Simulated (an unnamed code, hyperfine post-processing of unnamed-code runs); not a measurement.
# VCl2O: paramagnetic NMR shifts, part 2 of 2

How far does V shift the 17O and 35Cl resonances of VCl2O at 340 K?

DFT, r2SCAN, plane-wave PAW, default files, collinear spin, scalar-relativistic.

So far. Step 2 (Saturated spin state): Spin density in the ac plane at fractional y = 0.876, with atoms of V and Cl within 0.2 Å of it.

In doubt: where a d or f shell is part filled, a hybrid can land on a higher state (unnamed code), so the values of those runs are not to be relied on.

## 4. Other levels of theory

Spin transfer to the ligands hangs on how far the functional delocalises the open shell, so other levels show how much the fields depend on it.

Contact fields (T) with all moments parallel; times on 4 threads of Arm Neoverse V1, shared host. PBE0 ran on a 2×4×4 mesh, against 3×6×6 for the first row. Each level takes the cutoff that its files ask for.

```
                        level  moment (μB)     time       O       Cl
                       r2SCAN         2.00     61 s   -1.62   0.0957
           r2SCAN +U V 2.5 eV         2.00     47 s   -2.30   -0.258
PBEsol, all-electron datasets         2.00  1.9 min  -0.797  -0.0794
              PBE0 (in doubt)         2.00  1.7 min   -1.63   -0.242
```

## 5. Scaling to the paramagnet

The shift is δ = B · g μB (S + 1) / (3 k_B (T − Θ)) with g = 2; at 340 K and Θ = 0 K one tesla gives 1976 ppm. The anisotropy is a sum over point dipoles on the V ions, scaled alike; on atoms bound to V, spin in their own p shell adds an anisotropy that this leaves out.

```
site  nucleus  δ_iso (ppm)  with the calculated Θ  reduced anisotropy (ppm)  asymmetry
   O      17O        -3200                  -3910                      1230       0.19
  Cl     35Cl          189                    231                      -210       0.25
```

The reduced anisotropy is δ_zz − δ_iso, with zz the principal value farthest from δ_iso. The Weiss constant adds its own doubt: exchange couplings from semilocal functionals can miss even their sign, and a Θ lower by 100 K would lower every shift by 23 %.

## 6. A run that failed

One trial run was spoilt on purpose (too few SCF iterations).

Contents of input.yaml:

```yaml
crystal:
  lattice:
    - [-7.00612012, 0.0, 0.0]
    - [0.0, 0.0, 3.73957011]
    - [1.75153003, 6.58640917, -1.86978505]
  atoms:
    - { symbol: V, position: [0.0, 0.9249866405, 0.0], spin: 1.0 }
    - { symbol: V, position: [0.5, 0.9249866405, 0.0], spin: 1.0 }
    - { symbol: Cl, position: [0.3112752554, 0.1213565262, 0.2451011586] }
    - { symbol: Cl, position: [0.8112752554, 0.1213565262, 0.2451011586] }
    - { symbol: Cl, position: [0.1887247446, 0.8762553676, 0.7548988414] }
    - { symbol: Cl, position: [0.6887247446, 0.8762553676, 0.7548988414] }
    - { symbol: O, position: [0.0, 0.4927162157, 0.0] }
    - { symbol: O, position: [0.5, 0.4927162157, 0.0] }
magnetization:
  spin_polarized: true
kpoints:
  mp_grid: { grid: [3, 6, 6] }
scf:
  lower_state_search: "off"
  occupations: { method: fermi_dirac, width: 0.02 }
  max_iter: 2
hamiltonian:
  xc: r2scan
output:
  efg:
    contact_densities: true
    quadrupole_moments_barn: { V: -0.052, Cl: -0.08112, O: -0.02558 }
  forces: true
```

On the command line:

```bash
$ dft run input.yaml --threads 4 --pin off --max-ram 8192MiB --backend cpu --events-out ev --progress --plain --runs-dir out
```

Numbers of over 12 decimals in the logs are rounded to 6 here.

What it wrote:

```text
Engine: dft, aarch64-unknown-linux-gnu
Pseudopotentials: kind: paw
Pseudopotential: V, paw, valence charge 13, recommended cutoff 500 eV (meta_gga), V.paw
Pseudopotential: Cl, paw, valence charge 7, recommended cutoff 500 eV (meta_gga), Cl.paw
Pseudopotential: O, paw, valence charge 6, recommended cutoff 500 eV (meta_gga), O.paw
Functional definition: r2SCAN
  parameter k0 = 0.174
  parameter k1 = 0.065
  parameter a1 = 4.9479
  exchange = r2scan_x(k0 = k0, k1 = k1, a1 = a1)
  correlation = r2scan_c
Crystal: 8 atoms, lattice volume = 172.563 Å³
Basis set: ecut = 500 eV, 4377 PW (Γ), exchange–correlation on 216×120×216 points (64 copies of the dense FFT grid, shifted against one another)
Bands: 42, of which v1, the nominal top of the filled ones, is band 33 counted from 1 (32 counted from 0)
Symmetry: 4 space group operations
Space group: Imm2 (ITA 44), of the structure as read, at distance tolerance 5.6e-5 Å
Magnetic group: BNS 44.229 (UNI 327), of the structure as read, at distance tolerance 5.6e-5 Å
k-points: 34 of 108 (time reversal used)
[...]
preconditioner: auto → Resta (q_TF=auto, 2.324 Å⁻¹)  ε∞=6.8  [insulator: Δε(μ)=0.550 eV  Ē_g=8.335 eV  σ=0.020 eV  W_gap=1.00  n_scr=40 (ndim 8)  ℏωp=20.0 eV  f_vac=0.163  D(μ)=0.00/eV (n_scr^D=0)  ε∞_Penn≈6.8]
spin=Collinear: Resta preconditioning applied to the charge; magnetization (m = ρ↑ − ρ↓) channel mixes plain (no charge-response kernel on spin).
SCF iter   2: F=-11314.415422 eV  HF=-11315.431036 eV  |F-HF|=1.02e0  |Δ(HF+E_count)|=   6.83e-1  Δρ=2.31e-2 (↑2.31e-2 ↓1.75e-2)  dr2=2.34e0  dr2_τ=5.92e-2  dr2_m=3.89e-2  M=2.000 μB ∫|m|=2.654 μB  β_m=0.30  ethr=3.10e-3  ⟨swp⟩=1.0  Hψ=9315  notcnv=0  κ⁻¹=1.0e0(r=1)
Error: did not converge after 2 iterations: dr2 = 2.34e0 (threshold 1.00e-7), under the density mixer `broyden`, which `scf.mixing.algorithm: auto` chose by the deck's other keys (type `scf.mixing.algorithm: broyden` to keep it); raise `scf.max_iter`, which need not help a stalled SCF, or adjust the mixing (`scf.mixing`) or, under a smearing, its width (`scf.occupations.width`, in either direction: another width is another result); this SCF holds its density and magnetisation to the symmetry operations that it keeps, and cannot end on a state that breaks one of them: if the state sought breaks one, re-run with `crystal.symmetry.detect: [rest of the remark cut]
```

Run time: 12 s. Hardware: 4 threads of Arm Neoverse V1, shared host; peak memory 1 GiB.

It did not converge. It gives no fields.

## 7. Outcome

```json
{
  "spin of V": "0.50",
  "Weiss constant, mean field (rough, not used)": "62 K",
  "17O contact shift at 340 K, Θ = 0 K": "-3200 ppm",
  "35Cl contact shift at 340 K, Θ = 0 K": "189 ppm"
}
```

What this shows: At 340 K the V moments shift 17O on O by -3200 ppm and 35Cl on Cl by 189 ppm, scaled with a pure Curie law. No measured Weiss constant is at hand, and the one from single flips is too rough to scale with, so the shifts are given for a pure Curie law; each 30 K of Θ would move them by about 9 %. The calculated Θ of 62 K would multiply them by 1.22. Over the levels shown that keep the moment and carry no mark, the field at O runs from -2.30 T (r2SCAN +U V 2.5 eV) to -0.797 T (PBEsol, ae); among the sites in the table it changes sign at Cl. On Cl the levels differ even in sign, so neither size nor sign of that shift is settled. 1 further run of this session (trial settings, or flips that did not finish) is not shown. All this holds only well above the ordering temperature and the strongest exchange, neither of which is computed. The orbital (chemical) shift and the pseudocontact shift from g anisotropy are not included. The moment is taken as spin only; V in this state can carry an orbital part, which tends to lower the real effective moment. For anions bound to the magnetic ion the point-dipole anisotropy lacks the spin in their own p orbitals, and their lines are broad and relax fast. On O and Cl total and valence fields differ by over a quarter of the total (by up to 1.4 times the total); that core part hangs on the functional and on the program's treatment of the cores, and where it exceeds the total neither size nor sign of the shift is settled. The dipole sum is for a spherical crystallite; bulk susceptibility, which broadens real lines, and quadrupolar couplings are left out.

[Logs are printed without paths, hosts, clocks, repeated set-up lines and the standing remarks that a program may print on its own settings, such as how far it seeks lower states.]

[Hosts, paths, dates, database ids (printed as entryN), source tags and the programs' standing remarks are cut or masked in the printed files.]
